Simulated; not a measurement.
Records of electronic-structure calculations.

```json
{"subject": "LaGaO3 (Pm-3m): from the cell to its phonons", "lattice_ang": [[3.865, 0.0, 0.0], [0.0, 3.865, 0.0], [0.0, 0.0, 3.865]], "atoms": [["La", 0.5, 0.5, 0.5], ["Ga", 0.0, 0.0, 0.0], ["O", 0.0, 0.5, 0.0], ["O", 0.0, 0.0, 0.5], ["O", 0.5, 0.0, 0.0]], "method": "DFT PBEsol, scalar-relativistic, plane waves, PAW; PAW set soft_1", "program": "unnamed code", "settings_of_one_run": "cutoff 420 eV, 8×8×8 k-mesh, 4×4×4 q-mesh, fixed occupations, PAW set soft 1", "cost": "4 runs, 15 min in all on 4 threads of Arm Neoverse V1, shared host (the runs of this entry)", "notes": "The program’s warnings: vibrations at or below zero. Spin-orbit coupling is left out, which can matter for the heavy elements here. The PAW files were made for PBE and serve the other functionals too. With the macroscopic field of the longitudinal modes the top of the zone-centre spectrum lies at 713 cm⁻¹, against 654 cm⁻¹ without it. These are harmonic frequencies at zero temperature: anharmonic shifts, linewidths and thermal expansion are left out.", "results": {"space_group_after_relaxation_within_0p01_a": "Pm-3m", "volume_per_atom": "11.5 Å³", "gap_on_the_k_mesh": "3.35 eV", "highest_optical_mode_at_the_zone_centre_no_lo_to_term": "654 cm⁻¹", "top_of_the_zone_centre_spectrum_with_the_field": "713 cm⁻¹", "lowest_optical_zone_centre_mode": "66.9 cm⁻¹", "mean_high_frequency_dielectric_constant": "5.27", "mean_static_dielectric_constant": "144", "largest_born_charge_third_of_the_trace": "4.48 e", "lowest_mode_on_the_q_mesh_acoustic_modes_at_gamma_apart": "-213 cm⁻¹", "highest_frequency_on_the_path_or_at_a_solved_wavevector": "790 cm⁻¹", "imaginary_modes_on_the_4x4x4_q_mesh": "yes"}}
```

[Logs are printed without paths, hosts, clocks, repeated set-up lines and the standing remarks that a program may print on its own settings, such as how far it seeks lower states.]

[Hosts, paths, dates, database ids (printed as entryN), source tags and the programs' standing remarks are cut or masked in the printed files.]
